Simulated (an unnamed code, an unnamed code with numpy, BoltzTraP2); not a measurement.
## O: Seebeck coefficient, 300 K against p-type doping, fitted and tested on a withheld row

System: O, 2 O in the cell, space group C2/m. Cell as run: a = 3.741, b = 3.741, c = 5.060 Å, angles 119.8, 119.8, 60.7°, 2 atoms. From the study “O: band edges, effective masses and transport”.

Method: DFT PBEsol, scalar-relativistic, plane waves, PAW (unnamed code). Settings shared by all rows: cutoff 420 eV, Gaussian occupations. Semilocal functionals usually give gaps that are too small, and light masses that are too light along with them. With a net moment the two band edges can belong to opposite spins, so this gap need not be an optical one.

Boltzmann transport in rigid bands with a constant relaxation time, without phonon drag. Mean of the diagonal.

Results; the value marked ? is withheld:

```
p-type doping (cm⁻³)  Seebeck coefficient, 300 K (μV/K)
            1.000e17                             1006.8
            1.000e18                              808.3
            3.000e18                              713.7
            1.000e19                              610.1
            3.000e19                              515.7
            1.000e20                              413.1
            3.000e20                              321.4
            1.000e21                                  ?
```

What Seebeck coefficient, 300 K should the row at p-type doping = 1.000e21 cm⁻³ hold? Fit a suitable law to the other rows.

**Law.** For a non-degenerate semiconductor the Seebeck coefficient moves by (k/e) ln 10 = 198 μV/K for each decade of carriers, a straight line in log10 n. Only rows with |S| over 200 μV/K (a picked bound, near the onset of degeneracy) and past any maximum of |S| are used. In symbols, S = c0 + c1 log10 n, with Seebeck coefficient, 300 K in μV/K.

**Fit.** Least squares on 7 rows: the means are 18.9187 for log10 n and 627.014 for the value; the sums about the means are Sxx = 8.63634 and Sxy = -1704.6. So c1 = Sxy/Sxx = -197.375 and c0 = 627.014 − c1 × 18.9187 = 4361.1.

```
p-type doping (cm⁻³)  log10 n  computed      fit  computed − fit
            1.000e17       17    1006.8  1005.73            1.07
            1.000e18       18     808.3   808.35           -0.05
            3.000e18   18.477     713.7   714.20           -0.50
            1.000e19       19     610.1   610.98           -0.88
            3.000e19   19.477     515.7   516.83           -1.13
            1.000e20       20     413.1   413.60           -0.50
            3.000e20   20.477     321.4   319.45            1.95
```

The slope is -197 μV/K a decade, 99 % of the non-degenerate 198.

**Prediction.** At p-type doping = 1.000e21 cm⁻³, log10 n = 21, so the law predicts 216.23 μV/K. The computed value is 226.2 μV/K, 9.97 above the prediction (4.6 % of it). The row lies beyond the fitted rows, so this is an extrapolation. The miss is 9.6 times the rms residual of the fit, 1.03.

Wall times in the study that this comes from, which may hold more runs than are used here (unnamed code, PBEsol, spin-polarised, O, 2 atoms, cutoff 420 eV), all on 2 threads of Intel Xeon Platinum 8375C at 2.90GHz (Ice Lake), shared host:

| run | k-mesh | dense mesh | runs | wall time |
| --- | --- | --- | --- | --- |
| SCF | 6×6×6 | – | 1 | 1.9 s |
| cell relaxation | 8×8×6 | – | 1 | 20 s |
| cell relaxation | 10×10×8 | – | 2 | 13 s to 2.1 min each |
| SCF | 10×10×8 | – | 1 | 11 s |
| SCF, dense-mesh levels and bands, from a saved state | 10×10×8 | 12×12×8 | 1 | 9.3 s |
| SCF and states at listed k-points, from a saved state | 10×10×8 | – | 1 | 7.1 s |

[Launcher and loader lines and one remark on files are left out of these logs.]

[Logs are printed without paths, hosts, clocks, repeated set-up lines and the standing remarks that a program may print on its own settings, such as how far it seeks lower states.]

[Hosts, paths, dates, database ids (printed as entryN), source tags and the programs' standing remarks are cut or masked in the printed files.]
